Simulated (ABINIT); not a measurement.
# A GW chain in ABINIT: KI (Pm-3m)

How does a plane-wave GW calculation on KI (Pm-3m) run from the first input to the gap?

Program: ABINIT 10.8.3. Level of theory: LDA and many-body steps on it, plane waves. Results are calculated unless marked as measured.

Report form: the programs' logs are mostly left out.

## 1. Set-up

Symmetry: Pm-3m, No. 221, cubic system. Conventional cell: a = 4.291 Å, b = 4.291 Å, c = 4.291 Å, α = 90.00°, β = 90.00°, γ = 90.00°. Nearest to K lie 8 I at 3.72 Å. Nearest to I lie 8 K at 3.72 Å. Farther neighbours and most contacts between anions are not listed.

The cell and positions are those that the Materials Project relaxed with its own functionals (PBE, PBE+U or r2SCAN), kept fixed. This is not the form that KI usually takes at ambient conditions. Spin-orbit coupling is left out unless a step names it.

## 2. Ground state

This step: ABINIT 10.8.3; DFT, LDA, plane waves, norm-conserving pseudopotentials.

The ground-state density comes first.

Input file run.abi:

```
acell 3*1.0 Angstrom
rprim 
  4.291196660000 0.000000000000 0.000000000000
  0.000000000000 4.291196660000 0.000000000000
  0.000000000000 0.000000000000 4.291196660000
ntypat 2
znucl 19 53
natom 2
typat 1 2
xred 
  0.000000000000 0.000000000000 0.000000000000
  0.500000000000 0.500000000000 0.500000000000
pp_dirpath "pseudos"
pseudos "K.upf, I.upf"
ecut 32
ngkpt 6 6 6
nshiftk 1
shiftk 0 0 0
kptopt 1
chksymbreak 0
nband 13
occopt 1
tolvrs 1e-10
nstep 60
prtwf 0
optforces 0
optstress 0
indata_prefix "in"
outdata_prefix "out"
tmpdata_prefix "tmp"
```

Started as:

```bash
$ OMP_NUM_THREADS=1 mpirun -n 4 abinit run.abi > log
```

The job ended after 9.8 s (4 MPI ranks of Arm Neoverse V2, shared host; peak memory 0.32 GiB).

Numbers from this step:

| Quantity | Value |
| --- | --- |
| total energy | -1171.1969 eV |
| gap | 2.984 eV |
| k of the valence top | 0.5, 0.5, 0 |
| k of the conduction bottom | 0, 0, 0 |
| least direct gap | 3.352 eV |

The gap is indirect, with the least direct gap 0.37 eV higher.

## 3. Bands along the symmetry lines

The cheap functional maps the bands first; the places of the edges decide which points the dearer methods must see.

Input file run.abi:

```
acell 3*1.0 Angstrom
rprim 
  4.291196660000 0.000000000000 0.000000000000
  0.000000000000 4.291196660000 0.000000000000
  0.000000000000 0.000000000000 4.291196660000
ntypat 2
znucl 19 53
natom 2
typat 1 2
xred 
  0.000000000000 0.000000000000 0.000000000000
  0.500000000000 0.500000000000 0.500000000000
pp_dirpath "pseudos"
pseudos "K.upf, I.upf"
ecut 32
iscf -2
irdden 1
kptopt 0
nkpt 50
kpt 
  0.00000000 0.00000000 0.00000000
  0.00000000 0.06250000 0.00000000
  0.00000000 0.12500000 0.00000000
  0.00000000 0.18750000 0.00000000
  0.00000000 0.25000000 0.00000000
  0.00000000 0.31250000 0.00000000
  0.00000000 0.37500000 0.00000000
  0.00000000 0.43750000 0.00000000
  0.00000000 0.50000000 0.00000000
  0.06250000 0.50000000 0.00000000
  0.12500000 0.50000000 0.00000000
  0.18750000 0.50000000 0.00000000
  0.25000000 0.50000000 0.00000000
  0.31250000 0.50000000 0.00000000
  0.37500000 0.50000000 0.00000000
  0.43750000 0.50000000 0.00000000
  0.50000000 0.50000000 0.00000000
  0.43750000 0.43750000 0.00000000
  0.37500000 0.37500000 0.00000000
  0.31250000 0.31250000 0.00000000
  0.25000000 0.25000000 0.00000000
  0.18750000 0.18750000 0.00000000
  0.12500000 0.12500000 0.00000000
  0.06250000 0.06250000 0.00000000
  0.00000000 0.00000000 0.00000000
  0.06250000 0.06250000 0.06250000
  0.12500000 0.12500000 0.12500000
  0.18750000 0.18750000 0.18750000
  0.25000000 0.25000000 0.25000000
  0.31250000 0.31250000 0.31250000
  0.37500000 0.37500000 0.37500000
  0.43750000 0.43750000 0.43750000
  0.50000000 0.50000000 0.50000000
  0.43750000 0.50000000 0.43750000
  0.37500000 0.50000000 0.37500000
  0.31250000 0.50000000 0.31250000
  0.25000000 0.50000000 0.25000000
  0.18750000 0.50000000 0.18750000
  0.12500000 0.50000000 0.12500000
  0.06250000 0.50000000 0.06250000
  0.00000000 0.50000000 0.00000000
  0.50000000 0.50000000 0.50000000
  0.50000000 0.50000000 0.43750000
  0.50000000 0.50000000 0.37500000
  0.50000000 0.50000000 0.31250000
  0.50000000 0.50000000 0.25000000
  0.50000000 0.50000000 0.18750000
  0.50000000 0.50000000 0.12500000
  0.50000000 0.50000000 0.06250000
  0.50000000 0.50000000 0.00000000
istwfk *1
nband 15
nbdbuf 2
tolwfr 1e-08
nstep 40
prtwf 0
prtvol 0
indata_prefix "in"
outdata_prefix "out"
tmpdata_prefix "tmp"
```

Wall time 19 s (4 MPI ranks); peak memory 0.31 GiB.

This step gave:

- gap: 2.984 eV
- k of the valence top: 0.5, 0.5, 0
- k of the conduction bottom: 0, 0, 0
- least direct gap: 3.352 eV

The gap is 2.984 eV, as in the run before at this level.

Electronic bands along the path, in eV, zero at the top of the highest filled band; v1 is the highest filled band, c1 the lowest empty one:

| point | v4 | v3 | v2 | v1 | c1 | c2 | c3 | c4 |
| --- | --- | --- | --- | --- | --- | --- | --- | --- |
| Γ | -11.27 | -0.37 | -0.37 | -0.37 | 2.98 | 4.56 | 4.56 | 8.24 |
| halfway | -11.11 | -1.55 | -0.33 | -0.33 | 4.07 | 5.01 | 5.89 | 8.11 |
| X | -10.95 | -2.36 | -0.30 | -0.30 | 5.21 | 5.95 | 6.77 | 6.96 |
| halfway | -10.94 | -2.07 | -1.12 | -0.16 | 4.73 | 5.54 | 7.04 | 7.18 |
| M | -10.93 | -1.74 | -1.74 | 0.00 | 3.66 | 5.49 | 6.65 | 6.65 |
| halfway | -11.03 | -1.50 | -1.19 | -0.25 | 4.76 | 5.28 | 6.49 | 7.31 |
| Γ | -11.27 | -0.37 | -0.37 | -0.37 | 2.98 | 4.56 | 4.56 | 8.24 |
| halfway | -10.96 | -1.32 | -1.14 | -1.14 | 5.50 | 5.96 | 5.96 | 6.78 |
| R | -10.76 | -1.69 | -1.69 | -1.69 | 5.42 | 5.42 | 5.42 | 8.64 |
| halfway | -10.90 | -1.90 | -1.09 | -1.00 | 4.97 | 5.54 | 6.44 | 7.01 |
| X | -10.95 | -2.36 | -0.30 | -0.30 | 5.21 | 5.95 | 6.77 | 6.96 |
| jump to R | -10.76 | -1.69 | -1.69 | -1.69 | 5.42 | 5.42 | 5.42 | 8.64 |
| halfway | -10.85 | -1.72 | -1.72 | -0.97 | 4.36 | 5.92 | 5.92 | 7.21 |
| M | -10.93 | -1.74 | -1.74 | 0.00 | 3.66 | 5.49 | 6.65 | 6.65 |

## 4. Empty states on the mesh, 2×2×2 mesh, 44 bands

The sums over transitions need many empty states on a uniform mesh; this step solves for them.

Input file run.abi:

```
acell 3*1.0 Angstrom
rprim 
  4.291196660000 0.000000000000 0.000000000000
  0.000000000000 4.291196660000 0.000000000000
  0.000000000000 0.000000000000 4.291196660000
ntypat 2
znucl 19 53
natom 2
typat 1 2
xred 
  0.000000000000 0.000000000000 0.000000000000
  0.500000000000 0.500000000000 0.500000000000
pp_dirpath "pseudos"
pseudos "K.upf, I.upf"
ecut 32
ngkpt 2 2 2
nshiftk 1
shiftk 0 0 0
kptopt 1
chksymbreak 0
iscf -2
irdden 1
istwfk *1
nband 44
nbdbuf 4
tolwfr 1e-09
nstep 60
prtvol 0
indata_prefix "in"
outdata_prefix "out"
tmpdata_prefix "tmp"
```

Run time: 6.1 s. Hardware: 4 MPI ranks; peak memory 0.27 GiB; 24 s of CPU time.

Numbers from this step:

| Property | Result |
| --- | --- |
| gap | 2.984 eV |
| k of the valence top | 0.5, 0.5, 0 |
| k of the conduction bottom | 0, 0, 0 |
| least direct gap | 3.352 eV |
| k points computed | 4 |
| lowest point of the top converged band, above the valence top | 27.23 eV |

On this mesh the gap is 2.984 eV.

## 5. Screening, 2×2×2 mesh, 40 bands, screening to 87.1 eV

The RPA dielectric matrix is built and inverted for each q.

This step: RPA screening on LDA, plane waves, norm-conserving pseudopotentials.

run.abi, as its differences from that of step 4:

```diff
@@ -20,10 +20,11 @@
 chksymbreak 0
-iscf -2
-irdden 1
 istwfk *1
-nband 44
-nbdbuf 4
-tolwfr 1e-09
-nstep 60
-prtvol 0
+occopt 1
+irdwfk 1
+optdriver 3
+nband 40
+ecuteps 3.2
+inclvkb 2
+awtr 1
+symchi 1
 indata_prefix "in"
```

Run time: 2.6 s. Hardware: 4 MPI ranks; peak memory 0.12 GiB; 10 s of CPU time.

Numbers from this step:

| Quantity | Value |
| --- | --- |
| ε∞ with local fields, on this mesh, along the program's q direction | 4.794 |
| the same without local fields | 5.742 |
| plasma frequency | 16.71 eV |
| plane waves in the screening matrix | 147 |

Local fields lower ε∞ by 17 %. On a Γ-centred mesh this coarse the value itself is usually too large, while a short band sum pulls it down.

## 6. Self-energy, 2×2×2 mesh, 40 bands, screening to 87.1 eV

The self-energy is evaluated for the states that the input lists, and the levels follow from it, in one-shot runs by the linearised quasiparticle equation.

This step: G0W0 on LDA, plane waves, norm-conserving pseudopotentials.

run.abi, as its differences from that of step 5:

```diff
@@ -23,8 +23,17 @@
 irdwfk 1
-optdriver 3
+optdriver 4
 nband 40
+gwcalctyp 0
+ecutsigx 32
+symsigma 1
+nkptgw 2
+kptgw 
+  0.5000000000 0.5000000000 0.0000000000
+  0.0000000000 0.0000000000 0.0000000000
+bdgw 
+  6 10
+  6 11
 ecuteps 3.2
-inclvkb 2
-awtr 1
-symchi 1
+irdscr 1
+ppmodel 1
 indata_prefix "in"
```

Run time: 2.8 s. Hardware: 4 MPI ranks; peak memory 0.16 GiB.

Numbers from this step:

```
G0W0 gap on the points computed              : 4.781 eV
starting gap on the mesh                     : 2.984 eV
k of the valence top                         : 0.5, 0.5, 0
k of the conduction bottom                   : 0, 0, 0
Z at the valence top                         : 0.807
Z at the conduction bottom                   : 0.835
least direct G0W0 gap on the computed points : 5.199 eV
```

The gap on the mesh goes from 2.98 eV to 4.78 eV, a correction of +1.80 eV.

Limits: finite bands, cutoff and mesh; no spin-orbit coupling; coarse k mesh. v1 is the top filled band, c1 the lowest empty one. The levels before and after the correction (eV, zero at the valence-band top of each column):

```csv
,conduction bottom,valence top
Kohn-Sham,2.98,0.00
G0W0,4.78,0.00
```

|  | level | energy (eV) |
| --- | --- | --- |
| Kohn-Sham | (0.5 0.5 0) v3-v2 | -1.742 |
| Kohn-Sham | (0.5 0.5 0) v1 | 0.000 |
| Kohn-Sham | (0.5 0.5 0) c1 | 3.663 |
| Kohn-Sham | (0.5 0.5 0) c2 | 5.491 |
| Kohn-Sham | Γ v3-v1 | -0.368 |
| Kohn-Sham | Γ c1 | 2.984 |
| Kohn-Sham | Γ c2-c3 | 4.563 |
| G0W0 | (0.5 0.5 0) v3-v2 | -1.928 |
| G0W0 | (0.5 0.5 0) v1 | 0.000 |
| G0W0 | (0.5 0.5 0) c1 | 5.444 |
| G0W0 | (0.5 0.5 0) c2 | 7.734 |
| G0W0 | Γ v3-v1 | -0.418 |
| G0W0 | Γ c1 | 4.781 |
| G0W0 | Γ c2-c3 | 6.564 |

## 7. Where the time went

Times are wall times on 4 MPI ranks of Arm Neoverse V2, shared host, good to a factor of about two.

| step | time | share | memory (GiB) |
| --- | --- | --- | --- |
| ground state | 9.8 s | 24 % | 0.32 |
| bands along the symmetry lines | 19 s | 48 % | 0.31 |
| empty states on the mesh | 6.1 s | 15 % | 0.27 |
| screening | 2.6 s | 6 % | 0.12 |
| self-energy | 2.8 s | 7 % | 0.16 |

## 8. What came out

```json
{
  "LDA gap": "2.98 eV, indirect",
  "G0W0 gap on the mesh": "4.78 eV",
  "GW settings": "2×2×2 mesh, 40 bands, screening to 87.1 eV, Godby-Needs plasmon pole",
  "known limits": "not at the basis limit; no spin-orbit coupling; coarse k mesh"
}
```

**Reading.** G0W0 moves the gap on the mesh from 2.98 eV to 4.78 eV (+1.80 eV), with Z of 0.81 and 0.83 at the edges. Local fields lower the RPA ε∞ on this mesh from 5.74 to 4.79; a Γ-centred mesh this coarse tends to raise both, most where the direct gap is narrow, while a short band sum lowers them. Only 2 of the mesh's irreducible points were corrected, so a valley elsewhere could overtake. The dearest step here is «bands along the symmetry lines». Bands and cutoff are finite, so the gap is not at the basis limit. The miss can reach some tenths of an eV and take either sign; the mesh is an error of its own. In the G0W0 run levels were corrected at 2 k points alone, so a gap called «on the mesh» is the least over those, and an edge elsewhere would be missed. The 2×2×2 mesh is coarse for this cell, which bears on the long-range parts of exchange and screening. The many-body steps are scalar-relativistic: spin-orbit coupling is not in them.

[Paths, hosts, dates, memory and timing lines, banners, echoed tables and standing remarks are left out of the program output.]

[Logs are printed without paths, hosts, clocks, repeated set-up lines and the standing remarks that a program may print on its own settings, such as how far it seeks lower states.]

[Runs of the session that timed out or met a known fault of the program may be left out.]

[Hosts, paths, dates, database ids (printed as entryN), source tags and the programs' standing remarks are cut or masked in the printed files.]

[G0W0 gaps are taken among the corrected bands and points alone; a level outside them can change the order at an edge.]

[Where the unnamed code stands beside ABINIT at settings called matched, ABINIT's density can come from a denser mesh and the files from another edition; pairs whose starting gaps differed by over 0.03 eV were left out, so agreement reads better than it is.]
